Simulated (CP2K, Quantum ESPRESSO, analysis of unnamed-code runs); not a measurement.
## Where K_I puts its levels in KI (Fm-3m) (CP2K)

Question: at which Fermi levels does K_I in KI (Fm-3m) change its charge? Model: a cell of 64 host atoms with 1 I taken out and 1 K put in.

Main program and level: CP2K 2026.2; CP2K Gaussian and plane waves DFT, PBEsol, SR-DZVP basis, GTH potentials; charged supercells in a uniform background, point-charge correction with alignment at far sites; energies and band edges count from a defect-free reference that was run again at each level.

### Step 1. The structure

The cell holds 64 atoms: 33 K and 31 I. Its edges and angles: a = 14.170 Å, b = 14.170 Å, c = 14.170 Å, α = 90.0°, β = 90.0°, γ = 90.0°. It derives from KI (space group Fm-3m). Nearest the centre at fractional (0.250, 0.499, 0.498): K31 at 0.00 Å, K25 at 3.52 Å, K28 at 3.52 Å, K12 at 3.52 Å, K27 at 3.52 Å, K57 at 3.52 Å, K19 at 3.53 Å, I21 at 4.95 Å.

Screening for the image-charge correction: ε∞ = 2.96, ε0 = 5.51, from a response run on this crystal (DFPT, PBEsol, Quantum ESPRESSO) at that run's own cell.

The cell's shortest repeat is 14.2 Å.

The lattice is that of the generated start and is not relaxed at this level, so the cell is under some stress. The defect cells started from host positions that belonged to a slightly different cell and were relaxed from there (far atoms can keep part of that offset, which is not corrected); the defect-free reference was therefore run again, with its atoms relaxed in this cell from the symmetric sites after random displacements of about 0.02 Å, and all energies, band edges, site potentials and the largest displacements by state count from it. The distances above are those of the first positions.

### Step 2. Band edges

Levels are counted from the valence top, which comes from the defect-free supercell, zone centre alone; the energy of the host comes from the defect-free supercell at the defects' own k-points, so that the host's part of the sampling error cancels.

The reference run again (same program, basis, grids and k-point as the defect cells; input and log not shown here) gives a total energy of -34599.587 eV, 0.049 eV below the mismatched cell, a highest filled level at 0.319 eV and a lowest empty one at 4.030 eV on its own zero.

The gap at this level is 3.71 eV.

Test of the sampling: at the zone centre alone the host's energy lies 4 meV an atom above its value on a dense mesh of the primitive cell, both taken in plane waves, close enough for the relaxations.

### Step 3. Relaxing each charge state

Each state starts from the atoms near the defect displaced at random, so that no symmetry of the ideal site is imposed. An odd electron count needs spin polarisation, and the total moment is held fixed to keep the state apart from its neighbours in spin. Charge 0 is shown in full.

Input file defect.inp:

```
&GLOBAL
  PROJECT defect
  RUN_TYPE GEO_OPT
  PRINT_LEVEL LOW
&END GLOBAL
&FORCE_EVAL
  METHOD QS
  &DFT
    BASIS_SET_FILE_NAME BASIS_MOLOPT
    POTENTIAL_FILE_NAME GTH_POTENTIALS
    &MGRID
      CUTOFF 500
      REL_CUTOFF 45
      NGRIDS 5
    &END MGRID
    &QS
      METHOD GPW
      EPS_DEFAULT 1.0E-10
      EXTRAPOLATION USE_PREV_P
    &END QS
    &SCF
      SCF_GUESS ATOMIC
      EPS_SCF 1.0E-5
      MAX_SCF 150
      ADDED_MOS 16
      CHOLESKY OFF
      EPS_EIGVAL 1.0E-7
      &DIAGONALIZATION ON
        ALGORITHM STANDARD
      &END DIAGONALIZATION
      &MIXING ON
        METHOD BROYDEN_MIXING
        ALPHA 0.4
        BETA 1.5
        NBUFFER 8
      &END MIXING
      &SMEAR ON
        METHOD FERMI_DIRAC
        ELECTRONIC_TEMPERATURE [K] 116.045
      &END SMEAR
    &END SCF
    &XC
      &XC_FUNCTIONAL
        &GGA_X_PBE_SOL
        &END GGA_X_PBE_SOL
        &GGA_C_PBE_SOL
        &END GGA_C_PBE_SOL
      &END XC_FUNCTIONAL
    &END XC
    &PRINT
      &KPOINTS ON
      &END KPOINTS
      &MULLIKEN ON
        &EACH
          QS_SCF 0
          GEO_OPT 0
          CELL_OPT 0
          MD 0
        &END EACH
        ADD_LAST NUMERIC
      &END MULLIKEN
      &MO ON
        ENERGIES T
        OCCUPATION_NUMBERS T
        &EACH
          QS_SCF 0
          GEO_OPT 0
          CELL_OPT 0
          MD 0
        &END EACH
        ADD_LAST NUMERIC
      &END MO
      &E_DENSITY_CUBE ON
        STRIDE 2 2 2
        &EACH
          QS_SCF 0
          GEO_OPT 0
          CELL_OPT 0
          MD 0
        &END EACH
        ADD_LAST NUMERIC
      &END E_DENSITY_CUBE
      &V_HARTREE_CUBE ON
        STRIDE 2 2 2
        &EACH
          QS_SCF 0
          GEO_OPT 0
          CELL_OPT 0
          MD 0
        &END EACH
        ADD_LAST NUMERIC
      &END V_HARTREE_CUBE
    &END PRINT
  &END DFT
  &SUBSYS
    &CELL
      A 14.1697424000 0.0000000000 0.0000000000
      B 0.0000000000 14.1697424000 0.0000000000
      C 0.0000000000 0.0000000000 14.1697424000
      PERIODIC XYZ
    &END CELL
    &COORD
      K   0.0178175719 0.0195510563 0.0326369625
      K   0.0281665719 3.5514390563 3.5628409625
      K   3.5569425719 0.0208330563 3.5327689625
      K   3.5620135719 3.5172890563 0.0304639625
      I   0.0349935719 0.0353250563 3.5565239625
      I   0.0345935719 3.5382370562 0.0326909625
      I   3.5467405719 -0.0164359437 0.0144899625
      I   3.5549585719 3.5450080563 3.5635959625
      K   0.0140245719 0.0099700563 7.0825309625
      K   0.0165765719 3.5693620563 10.6165219625
      K   3.5527815719 0.0080090563 10.5911719625
      K   3.5062639910 3.5540967919 7.0831726185
      I   0.0226615719 0.0402610563 10.6038179625
      I   0.0296195719 3.5503070562 7.0937109625
      I   3.5373185719 0.0077910563 7.0591479625
      I   3.5441495719 3.5395010563 10.6155439625
      K   0.0494955719 7.0674670563 0.0317649625
      K   0.0188385719 10.6174910562 3.5485829625
      K   3.5598338841 7.0967175255 3.4843423086
      K   3.5594855719 10.5711050562 0.0057439625
      I   0.0356815719 7.0877870562 3.5532499625
      I   0.0249495719 10.5983650562 0.0124749625
      I   3.5717105719 7.0560150562 -0.0075350375
      I   3.5332115719 10.5886690562 3.5281229625
      K   0.0258265798 7.0285338179 7.0862008533
      K   0.0153285719 10.6243320563 10.5955749625
      K   3.5238730203 7.0745269094 10.6165174318
      K   3.6008229152 10.5960464216 7.0642141214
      I   0.0286785719 7.0989410562 10.6222949625
      I   0.0198825719 10.5936900562 7.0677809625
      K   3.5533908489 7.0179957425 7.0545257110
      I   3.5438135719 10.5951770562 10.5798589625
      K   7.0800005719 0.0058330563 0.0262779625
      K   7.0833685719 3.5614250563 3.5751659625
      K   10.6073225719 0.0478800563 3.5718349625
      K   10.5882675719 3.5501860563 0.0165829625
      I   7.0768615719 0.0406980563 3.5522049625
      I   7.0681985719 3.5340440563 0.0426259625
      I   10.6014475719 0.0192710563 0.0457719625
      I   10.6049275719 3.5807280563 3.5519829625
      K   7.0571925719 0.0375690563 7.0786109625
      K   7.0667085719 3.5503980563 10.6072039625
      K   10.6132425719 0.0256010563 10.6115459625
      K   10.6184075719 3.5739150563 7.0734599625
      I   7.0794155719 0.0299470563 10.6009639625
      I   7.0852065719 3.5547760563 7.0902209625
      I   10.5865095719 0.0435380563 7.0852969625
      I   10.5965985719 3.5567330563 10.5923319625
      K   7.0847725719 7.0711450563 0.0286999625
      K   7.0584435719 10.6186780562 3.5453539625
      K   10.6180605719 7.1019110563 3.5571229625
      K   10.6212125719 10.5862140562 0.0319219625
      I   7.0836285719 7.0914130563 3.5574349625
      I   7.1004485719 10.5931740562 0.0213279625
      I   10.6089595719 7.0658460563 0.0207519625
      I   10.6045035719 10.6200220562 3.5607249625
      K   7.0658713851 7.0485698100 7.1167133518
      K   7.0734465719 10.6118250562 10.5987079625
      K   10.6024085719 7.0777880563 10.6109259625
      K   10.5833815719 10.6113390562 7.0787919625
      I   7.0644475719 7.0766220562 10.6030649625
      I   7.0646885719 10.6172270562 7.0687549625
      I   10.5963825719 7.0891590562 7.0929859625
      I   10.5912925719 10.6009540562 10.5992269625
    &END COORD
    &KIND K
      BASIS_SET DZVP-MOLOPT-SR-GTH-q9
      POTENTIAL GTH-PBE-q9
    &END KIND
    &KIND I
      BASIS_SET DZVP-MOLOPT-SR-GTH-q7
      POTENTIAL GTH-PBE-q7
    &END KIND
    &PRINT
      &ATOMIC_COORDINATES ON
      &END ATOMIC_COORDINATES
      &CELL ON
      &END CELL
    &END PRINT
  &END SUBSYS
  &PRINT
    &FORCES ON
    &END FORCES
  &END PRINT
&END FORCE_EVAL
&MOTION
  &GEO_OPT
    OPTIMIZER BFGS
    MAX_ITER 80
    MAX_FORCE [eV*angstrom^-1] 0.04
    RMS_FORCE [eV*angstrom^-1] 0.04
    MAX_DR 5.0E-2
    RMS_DR 3.0E-2
  &END GEO_OPT
  &PRINT
    &TRAJECTORY ON
    &END TRAJECTORY
    &CELL ON
    &END CELL
    &FORCES ON
    &END FORCES
    &RESTART OFF
    &END RESTART
    &RESTART_HISTORY OFF
    &END RESTART_HISTORY
  &END PRINT
&END MOTION
```

Launch:

```sh
$ OMP_NUM_THREADS=1 cp2k.psmp -i defect.inp -o defect.out
```

Numbers of over 12 decimals in the logs are rounded to 6 here.

What it wrote:

```text
CP2K| version string:                                       CP2K version 2026.2
 CP2K| Input file name                                                defect.inp

[...]
GLOBAL| Basis set file name                                        BASIS_MOLOPT
 GLOBAL| Potential file name                                      GTH_POTENTIALS
[...]
GLOBAL| Project name                                                     defect
 GLOBAL| Run type                                                        GEO_OPT
[...]
GLOBAL| Total number of message passing processes                             1
 GLOBAL| Number of threads for this process                                    1
[...]
CELL| Volume [angstrom^3]:                                          2845.023546
 CELL| Vector a [angstrom]:      14.170     0.000     0.000   |a| =    14.169742
 CELL| Vector b [angstrom]:       0.000    14.170     0.000   |b| =    14.169742
 CELL| Vector c [angstrom]:       0.000     0.000    14.170   |c| =    14.169742
 CELL| Angle (b,c), alpha [degree]:                                    90.000000
 CELL| Angle (a,c), beta  [degree]:                                    90.000000
 CELL| Angle (a,b), gamma [degree]:                                    90.000000
 CELL| Numerically orthorhombic:                                             YES
 CELL| Periodicity                                                           XYZ

[...]
TOTAL NUMBERS AND MAXIMUM NUMBERS

  Total number of            - Atomic kinds:                                   2
                             - Atoms:                                         64
                             - Shell sets:                                    64
                             - Shells:                                       353
                             - Primitive Cartesian functions:                353
                             - Cartesian basis functions:                    929
                             - Spherical basis functions:                    865

  Maximum angular momentum of- Orbital basis functions:                        2
                             - Local part of the GTH pseudopotential:          2
                             - Non-local part of the GTH pseudopotential:      4

 MODULE QUICKSTEP: ATOMIC COORDINATES IN ANGSTROM

   Atom Kind Element         X             Y             Z       Z(eff)     Mass
[... as in the input ...]

 SCF PARAMETERS         Density guess:                                    ATOMIC
                        --------------------------------------------------------
                        max_scf:                                             150
                        max_scf_history:                                       0
                        max_diis:                                              4
                        --------------------------------------------------------
                        eps_scf:                                        1.00E-05
                        eps_scf_history:                                0.00E+00
                        eps_diis:                                       1.00E-01
                        eps_eigval:                                     1.00E-07
                        --------------------------------------------------------
                        level_shift [a.u.]:                             0.000000
                        added MOs                                        16    0
                        --------------------------------------------------------
                        Mixing method:                            BROYDEN_MIXING
                                                charge density mixing in g-space
                        --------------------------------------------------------
                        Smear method:                                FERMI_DIRAC
                        Electronic temperature [K]:                        116.0
                        Electronic temperature [a.u.]:                  3.67E-04
                        Accuracy threshold:                             1.00E-10
                        --------------------------------------------------------
                        No outer SCF

 BFGS| Use rational function optimization for step estimation:                NO
 BFGS| Use model Hessian for initial guess:                                  YES
 BFGS| Restart Hessian:                                                       NO
 BFGS| Trust radius:                                                       0.472

[...]
***                     STARTING GEOMETRY OPTIMIZATION                      ***
 ***                                   BFGS                                  ***
[...]
Extrapolation method: initial_guess

 Number of electrons:                                                        514
 Number of occupied orbitals:                                                257
 Number of molecular orbitals:                                               273

 Number of orbital functions:                                                865
 Number of independent orbital functions:                                    865

 SCF WAVEFUNCTION OPTIMIZATION

  Step     Update method    Convergence         Total energy    Change
[...]
OPT| Maximum step size is converged                                         YES
 OPT|
 OPT| RMS step size                                                 0.0077827112
 OPT| Convergence limit for RMS step size                           0.0300000000
 OPT| RMS step size is converged                                             YES
 OPT|
 OPT| Maximum gradient                                              0.0005727924
 OPT| Convergence limit for maximum gradient                        0.0007778762
 OPT| Maximum gradient is converged                                          YES
 OPT|
 OPT| RMS gradient                                                  0.0001530022
 OPT| Convergence limit for RMS gradient                            0.0007778762
 OPT| RMS gradient is converged                                              YES
 OPT| **************************************************************************

[...]
***                    GEOMETRY OPTIMIZATION COMPLETED                      ***
[...]
write_final_structure: Optimization converged, writing XYZ file gladly:
  defect-FINAL-1_4.xyz

 write_final_structure: Optimization converged, writing CIF file gladly:
  defect-FINAL-1_4.cif

 write_final_structure: Done!

                    Reevaluating energy at the minimum

 Extrapolation method: previous_p

 Number of electrons:                                                        514
 Number of occupied orbitals:                                                257
 Number of molecular orbitals:                                               273

 Number of orbital functions:                                                865
 Number of independent orbital functions:                                    865

 SCF WAVEFUNCTION OPTIMIZATION

  Step     Update method    Convergence         Total energy    Change
  ------------------------------------------------------------------------------
     1 Broy./Diag. 0.40E+00     0.00001346     -1288.1100425534 -1.29E+03
     2 Broy./Diag. 0.40E+00     0.00000125     -1288.1100380496  4.50E-06

  *** SCF run converged in     2 steps ***

  Electronic density on regular grids:       -514.0000000040       -0.0000000040
  Core density on regular grids:              513.9999999332       -0.0000000668
  Total charge density on r-space grids:       -0.0000000708
  Total charge density g-space grids:          -0.0000000708

  Overlap energy of the core charge distribution:               0.000000
  Self energy of the core charge distribution:              -2650.280569
  Core Hamiltonian energy:                                    597.395174
  Hartree energy:                                             975.600243
  Exchange-correlation energy:                               -210.824886
  Electronic entropic energy:                                  -0.000000
  Fermi energy:                                                 0.147006

  Total energy:                                             -1288.110038
  Total energy (extrapolated to T->0):                      -1288.110038

 MO| EIGENVALUES AND OCCUPATION NUMBERS
 MO|
 MO|  Index      Eigenvalue [a.u.]        Eigenvalue [eV]             Occupation
 [... lower levels ...]
 MO|    248               0.004355               0.118512               2.000000
 MO|    249               0.004373               0.118985               2.000000
 MO|    250               0.004392               0.119522               2.000000
 MO|    251               0.004453               0.121179               2.000000
 MO|    252               0.004458               0.121318               2.000000
 MO|    253               0.004498               0.122398               2.000000
 MO|    254               0.011083               0.301592               2.000000
 MO|    255               0.011098               0.301992               2.000000
 MO|    256               0.011123               0.302664               2.000000
 MO|    257               0.123222               3.353028               2.000000
[...]
MO|    269               0.208813               5.682090               0.000000
 MO|    270               0.208881               5.683938               0.000000
 MO|    271               0.213190               5.801202               0.000000
 MO|    272               0.213199               5.801450               0.000000
 MO|    273               0.213236               5.802446               0.000000
 MO| Sum:                                                             514.000000
 MO| E(Fermi):            0.147006 a.u.          4.000231 eV
 MO| Band gap:            0.035247 a.u.          0.959119 eV

 The electron density is written in Cube    file format to the file:

 defect-ELECTRON_DENSITY-1_4.cube

 !-----------------------------------------------------------------------------!
                     Mulliken Population Analysis

 #  Atom  Element  Kind  Atomic population                           Net charge
       1     K        1          8.519523                              0.480477
       2     K        1          8.531845                              0.468155
       3     K        1          8.532216                              0.467784
       4     K        1          8.531986                              0.468014
       5     I        2          7.473085                             -0.473085
       6     I        2          7.473120                             -0.473120
       7     I        2          7.470181                             -0.470181
       8     I        2          7.452380                             -0.452380
       9     K        1          8.531178                              0.468822
      10     K        1          8.528993                              0.471007
[...]
60     K        1          8.531325                              0.468675
      61     I        2          7.452939                             -0.452939
      62     I        2          7.452893                             -0.452893
      63     I        2          7.462436                             -0.462436
      64     I        2          7.474368                             -0.474368
 # Total charge                            514.000000                 -0.000000

 !-----------------------------------------------------------------------------!

 ENERGY| Total FORCE_EVAL ( QS ) energy [hartree]          -1288.110038
```

The job ended after 12 min (1 thread of Arm Neoverse V2, shared host; peak memory 4.6 GiB).

The steps and moves of this run count from the displaced start.

Relaxation path:

| step | energy less that of the first step (eV) |
| --- | --- |
| 0 | 0.0000 |
| 1 | -0.1606 |
| 2 | -0.4324 |
| 3 | -0.4386 |
| 4 | -0.4459 |

The atoms that moved most (Å):

| atom | dx | dy | dz | length |
| --- | --- | --- | --- | --- |
| K12 | 0.027 | -0.261 | 0.009 | 0.263 |
| K25 | -0.259 | 0.044 | 0.006 | 0.263 |
| K57 | 0.247 | 0.032 | -0.017 | 0.250 |
| K28 | -0.047 | 0.243 | 0.002 | 0.248 |
| K27 | 0.011 | 0.003 | 0.221 | 0.221 |
| K19 | -0.004 | -0.010 | -0.199 | 0.199 |
| K17 | -0.056 | 0.006 | -0.021 | 0.060 |
| K20 | -0.006 | 0.052 | -0.021 | 0.056 |

Neighbours of K31 at the end:

| atom | distance (Å) |
| --- | --- |
| K12 | 3.749 |
| K19 | 3.754 |
| K57 | 3.767 |
| K25 | 3.780 |
| K28 | 3.798 |
| K27 | 3.799 |
| I8 | 4.914 |
| I21 | 4.946 |
| I46 | 4.948 |
| I53 | 4.948 |
| I14 | 4.972 |
| I24 | 4.999 |
| I16 | 5.002 |

Energies on the run's own zero. States near gap, by row:

| spin | k | band | energy (eV) | filled by count |
| --- | --- | --- | --- | --- |
| both | 0 | 253 | 0.1224 | 1 |
| both | 0 | 254 | 0.3016 | 1 |
| both | 0 | 255 | 0.302 | 1 |
| both | 0 | 256 | 0.3027 | 1 |
| both | 0 | 257 | 3.353 | 1 |
| both | 0 | 258 | 4.312 | 0 |
| both | 0 | 259 | 5.03 | 0 |
| both | 0 | 260 | 5.038 | 0 |
| both | 0 | 261 | 5.04 | 0 |

[end of part 1 of 2]

[Logs are printed without paths, hosts, clocks, repeated set-up lines and the standing remarks that a program may print on its own settings, such as how far it seeks lower states.]

[Hosts, paths, dates, database ids (printed as entryN), source tags and the programs' standing remarks are cut or masked in the printed files.]

[For some hosts the program warned that the k-mesh of the response run may be too coarse for force constants and the static dielectric constant; such warnings are not shown here.]

[Charge tables in the logs are Mulliken or Hirshfeld populations, whose sizes and signs can differ; where basis functions stand at a vacancy, SIESTA counts their charge against the missing atom's valence.]

[In relaxation paths of CP2K, step 0 can be the structure after the first move, since the trajectory file begins there, and the last row can be the final structure solved once more.]

[This study's Quantum ESPRESSO runs used version 7.5.]
